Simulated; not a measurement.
# Optical response of a layer of WO2 (model structure)

Aim: how much light one layer of WO2 (model structure) absorbs, and at which energies. The cell was made here by substitution or stacking, whether or not such a phase is known.

Calculated with an electronic-structure code; DFT, PBE, plane-wave PAW, default files, scalar-relativistic, independent-particle optical response without local fields.

Most raw output is cut from this account.

### 1. Starting point

The cell holds 3 atoms: 1 W and 2 O. Its edges and angles: a = 2.580 Å, b = 2.580 Å, c = 28.871 Å, α = 90.0°, β = 90.0°, γ = 120.0°. All S replaced by O in a single layer of WS2. Vacuum lies along c. The height across the vacuum is the one that the program set for its solve, not the one typed.

### 2. Relaxation

Spectra hang on bond lengths, so the cell is first brought to its minimum.

This step: DFT, PBE, plane-wave PAW, default files, scalar-relativistic, relaxation.

Contents of input.yaml:

```yaml
crystal:
  lattice:
    - [2.57990323, 0.0, 0.0]
    - [-1.28995161, 2.23426173, 0.0]
    - [0.0, 0.0, 19.125]
  atoms:
    - { symbol: W, position: [0.0, 0.0, 0.5] }
    - { symbol: O, position: [0.33333333, 0.66666667, 0.43371811] }
    - { symbol: O, position: [0.33333333, 0.66666667, 0.56628189] }
  periodic: [true, true, false]
kpoints:
  mp_grid: { grid: [12, 12, 1] }
scf:
  occupations: { method: fermi_dirac, width: 0.05 }
hamiltonian:
  xc: pbe
  pseudopotentials: { kind: paw }
output:
  forces: true
  stress: true
relax:
  f_tol: 0.02
  max_steps: 50
  cell: {}
```

On the command line:

```sh
$ dft run input.yaml --threads 4 --pin off --max-ram 8192MiB --backend cpu --events-out ev --progress --plain --runs-dir out
```

Wall time 21 s (4 threads of Intel Xeon Platinum 8488C (Sapphire Rapids), shared host); peak memory 0.49 GiB; 48 s of CPU time.

With the open boundary the program solves in a cell lengthened to 28.9 Å along the normal; volumes below are of that cell.

The steps of the relaxation:

```tsv
step	energy less that of the first step (eV)	largest force component (eV/Å)	volume (Å³)
1	0.0000	1.7938	166.42
2	-1.2121	0.5116	183.12
3	-1.4877	0.1681	195.07
4	-1.4997	0.0433	198.21
5	-1.4997	0.0066	198.57
6*	-1.5861	0.0210	198.57
7	-1.5893	0.0018	200.55
8	-1.5892	0.0034	200.83
9*	-1.5911	0.0038	200.83
```

Relaxation steps marked * repeat the geometry before them on a plane-wave basis chosen anew for their cell, so energy and pressure can jump there.

Forces are held to the 12 operations that the run works with; a distortion that breaks them can't arise in this run.

```tsv
cell as run	before	after	change
a (Å)	2.580	2.834	+9.9 %
b (Å)	2.580	2.834	+9.9 %
```

The atoms that moved most (Å, along periodic axes as changes of fractional coordinates times the final cell, across vacuum about the mean position):

```tsv
atom	dx	dy	dz	length
O2	0.000	0.000	0.032	0.032
O3	0.000	0.000	-0.032	0.032
```

Final coordinates:

```
W O
1.0
     2.83412    0.00000    0.00000
    -1.41706    2.45442    0.00000
     0.00000    0.00000   28.87056
W O
1 2
Direct
  0.00000 0.00000 0.33122
  0.33333 0.66667 0.28842
  0.33333 0.66667 0.37402
```

The relaxation ends with a largest force component of 0.0038 eV/Å.

### 3. Ground state and bands

The self-consistent density comes first; it also tells whether there is a gap, which decides the occupations and the need for a Drude term.

This step: DFT, PBE, plane-wave PAW, default files, scalar-relativistic, ground state.

The cell differs from the one that the last finished run ended in (c 28.871 → 17.470 Å).

Contents of input.yaml:

```yaml
crystal:
  lattice:
    - [2.8341158593, -3.2e-09, 0.0]
    - [-1.4170579269, 2.454416333, 0.0]
    - [0.0, 0.0, 17.47]
  atoms:
    - { symbol: W, position: [0.0, 0.0, 0.5] }
    - { symbol: O, position: [0.3333333333, 0.6666666667, 0.4292631814] }
    - { symbol: O, position: [0.3333333333, 0.6666666667, 0.5707368186] }
kpoints:
  mp_grid: { grid: [11, 11, 1] }
  band_path:
    path:
      - [0.0, 0.0, 0.0]
      - [0.5, 0.0, 0.0]
      - [0.33333333, 0.33333333, 0.0]
      - [0.0, 0.0, 0.0]
    npoints: 20
scf:
  occupations: { method: fermi_dirac, width: 0.05 }
  n_extra_bands: 7
hamiltonian:
  xc: pbe
  pseudopotentials: { kind: paw }
output:
  forces: true
  stress: true
  populations: true
  write_bands: true
```

The job ended after 6.8 s (4 threads; peak memory 0.48 GiB; 12 s of CPU time).

Read-outs, printed or worked out from the files:

```
free energy                  : -11520.5203 eV
Fermi energy                 : -0.1022 eV
gap by band count            : 1.534 eV
electrons                    : 26
symmetry operations          : 12
gap on the path              : 1.370 eV
least direct gap on the path : 1.902 eV
```

There is a gap, 1.37 eV on the path, so no carriers' term is needed.

Electronic bands along the path, in eV, zero at the Fermi level; v1 is the highest filled band, c1 the lowest empty one:

```tsv
point	v4	v3	v2	v1	c1	c2	c3	c4
Γ	-5.22	-5.22	-4.25	-0.72	1.18	1.18	2.13	2.21
halfway	-6.10	-5.64	-3.99	-2.31	1.64	2.00	2.15	3.44
M	-6.79	-4.74	-4.26	-2.17	2.47	2.93	2.93	4.43
halfway	-5.81	-5.27	-4.32	-2.44	1.53	3.27	3.49	4.35
K	-6.44	-5.16	-4.64	-2.31	0.65	3.67	3.81	4.32
halfway	-6.06	-5.46	-3.90	-2.64	1.72	2.28	2.29	3.67
Γ	-5.22	-5.22	-4.25	-0.72	1.18	1.18	2.13	2.21
```

### 4. Spectrum

The spectrum is a sum over vertical transitions between filled and empty bands at the fixed density, so many empty bands are needed.

This step: DFT, PBE, plane-wave PAW, default files, scalar-relativistic, independent-particle optical response without local fields.

input.yaml, the sections that differ from step 3:

```yaml
kpoints:
  mp_grid: { grid: [11, 11, 1] }
scf:
  occupations: { method: fixed }
output:
  optics:
    e_range: [0, 15]
    de: 0.05
    sigma: 0.15
    nscf_kmesh: { grid: [21, 21, 1] }
    bands: { spectra_wanted_up_to: 15 }
# crystal, hamiltonian: as in step 3
```

Run time: 24 s. Hardware: 4 threads; peak memory 0.82 GiB.

Read-outs, printed or worked out from the files:

```
static polarisability along x                         : 4.305 Å
onset (0.5 % absorbance, or the direct gap if higher) : 1.902 eV
strongest absorbance peak                             : 8.911 eV
peak absorbance                                       : 23.40 %
least direct gap on the mesh                          : 1.902 eV
bands summed                                          : 38
spectra valid up to                                   : 20.02 eV
program's estimate of the k-sum error in Im epsilon   : 0.06 %
electrons in the f-sum                                : 17.00
```

The absorbance of the free sheet, E ∥ x or y has structure finer than the step of the table below, so its rows give means over 0.5 eV, whole bins alone (the curve runs from 0 to 15 eV). Peaks (eV: height): 4.65: 20.2, 5.95: 10.4, 7.70: 19.2, 8.90: 23.4.

Table of absorbance of the free sheet, E ∥ x or y by photon energy; means over each step:

```tsv
photon energy (eV)	absorbance of the free sheet, E ∥ x or y (%)
1.0	0
1.5	0.0370
2.0	3.24
2.5	4.11
3.0	6.67
3.5	9.16
4.0	11.1
4.5	17.0
5.0	10.5
5.5	6.14
6.0	8.50
6.5	4.26
7.0	7.43
7.5	16.4
8.0	16.9
8.5	18.4
9.0	20.5
9.5	13.5
10.0	10.2
10.5	6.73
11.0	5.36
11.5	5.07
12.0	4.25
12.5	4.06
13.0	3.38
13.5	3.24
14.0	3.14
14.5	3.42
```

The Im polarisability per area, E ∥ x or y has structure finer than the step of the table below, so its rows give means over 0.5 eV, whole bins alone (the curve runs from 0 to 15 eV). Peaks (eV: height): 2.10: 3.56, 4.65: 8.70, 5.95: 3.07, 7.70: 4.92, 8.90: 5.52.

Im polarisability per area, E ∥ x or y against photon energy; means over each step:

```tsv
photon energy (eV)	Im polarisability per area, E ∥ x or y (Å)
1.0	0
1.5	0.0340
2.0	2.58
2.5	2.71
3.0	3.73
3.5	4.55
4.0	4.94
4.5	7.26
5.0	3.77
5.5	1.89
6.0	2.45
6.5	1.08
7.0	1.82
7.5	4.17
8.0	4.06
8.5	4.22
9.0	4.64
9.5	2.61
10.0	1.80
10.5	1.09
11.0	0.811
11.5	0.732
12.0	0.583
12.5	0.533
13.0	0.423
13.5	0.390
14.0	0.364
14.5	0.383
```

Re polarisability per area, E ∥ x or y against photon energy:

```tsv
photon energy (eV)	Re polarisability per area, E ∥ x or y (Å)
0.0	4.30
0.5	4.39
1.0	4.68
1.5	5.46
2.0	6.76
2.5	4.55
3.0	5.82
3.5	3.75
4.0	3.46
4.5	2.58
5.0	-1.32
5.5	-0.539
6.0	0.101
6.5	0.754
7.0	2.72
7.5	2.36
8.0	0.120
8.5	0.489
9.0	-2.37
9.5	-2.37
10.0	-2.16
10.5	-1.90
11.0	-1.43
11.5	-1.22
12.0	-1.03
12.5	-0.930
13.0	-0.744
13.5	-0.623
14.0	-0.499
14.5	-0.393
15.0	-0.393
```

### 5. Static response with local fields

A static field by perturbation theory: the induced potential is included, and the Born charges come with it.

This step: DFT, PBE, plane-wave PAW, default files, scalar-relativistic, static field response by perturbation theory with local fields.

input.yaml, the sections that differ from step 4:

```yaml
crystal:
  lattice:
    - [2.8341158593, -3.2e-09, 0.0]
    - [-1.4170579269, 2.454416333, 0.0]
    - [0.0, 0.0, 17.47]
  atoms:
    - { symbol: W, position: [0.0, 0.0, 0.5] }
    - { symbol: O, position: [0.3333333333, 0.6666666667, 0.4292631814] }
    - { symbol: O, position: [0.3333333333, 0.6666666667, 0.5707368186] }
  periodic: [true, true, false]
dielectric: {}
# kpoints, scf, hamiltonian: as in step 4
# output: removed
```

Elapsed: 55 s, on 4 threads; peak memory 0.91 GiB; 1.9 min of CPU time.

Numbers from this step:

- static polarisability along x: 4.128 Å

Polarisability per area with local fields (Å):

```
4.13 0.00 0.00
0.00 4.13 0.00
0.00 0.00 0.27
```

Diagonal elements. Born, by row:

```tsv
atom	Z*xx (e)	Z*yy (e)	Z*zz (e)
W1	3.399	3.399	0.412
O2	-1.7	-1.7	-0.206
O3	-1.7	-1.7	-0.206
```

The principal values of the polarisability per area with local fields are 0.27, 4.13 and 4.13 Å.

### 6. Summary of results

| Property | Result |
| --- | --- |
| gap on the path | 1.37 eV |
| least direct gap on the path | 1.90 eV |
| static polarisability along x | 4.30 Å |
| onset (0.5 % absorbance, or the direct gap if higher) | 1.90 eV |
| strongest absorbance peak | 8.91 eV |
| peak absorbance | 23.4 % |
| static polarisability along x (static response with local fields) | 4.13 Å |

What this shows: At this level (PBE, independent particles) the WO2 sheet has a static in-plane polarisability of 4.30 Å (4.13 Å with local fields) and absorbs 4.4 % of green light at normal incidence. The gap is indirect (1.37 eV), so absorption without phonons can begin only at the direct gap of 1.90 eV. Lines 0.15 eV wide carry a tail of absorption under the direct gap, past the threshold already at 1.76 eV. In the base run the highest peak of the absorbance is 23.4 % of normally incident light, at 8.91 eV (E ∥ x, up to 15 eV). With local fields and the functional's kernel the static response is 4.13 against 4.30 for independent particles (-4 %). In the base spectrum excitons and phonon-assisted transitions are missing, and so are local fields; PBE gaps are as a rule too small, which pulls the onset down and the polarisability up. In the base run ε includes the program's bounded estimate of what the bands above those summed add. Spin-orbit coupling is left out although heavy atoms are present. In the base run the cell is 17.5 Å high, and the in-plane polarisability is (ε − 1) times that height over 4π; a run in another cell uses its own height.

[Logs are printed without paths, hosts, clocks, repeated set-up lines and the standing remarks that a program may print on its own settings, such as how far it seeks lower states.]

[Hosts, paths, dates, database ids (printed as entryN), source tags and the programs' standing remarks are cut or masked in the printed files.]
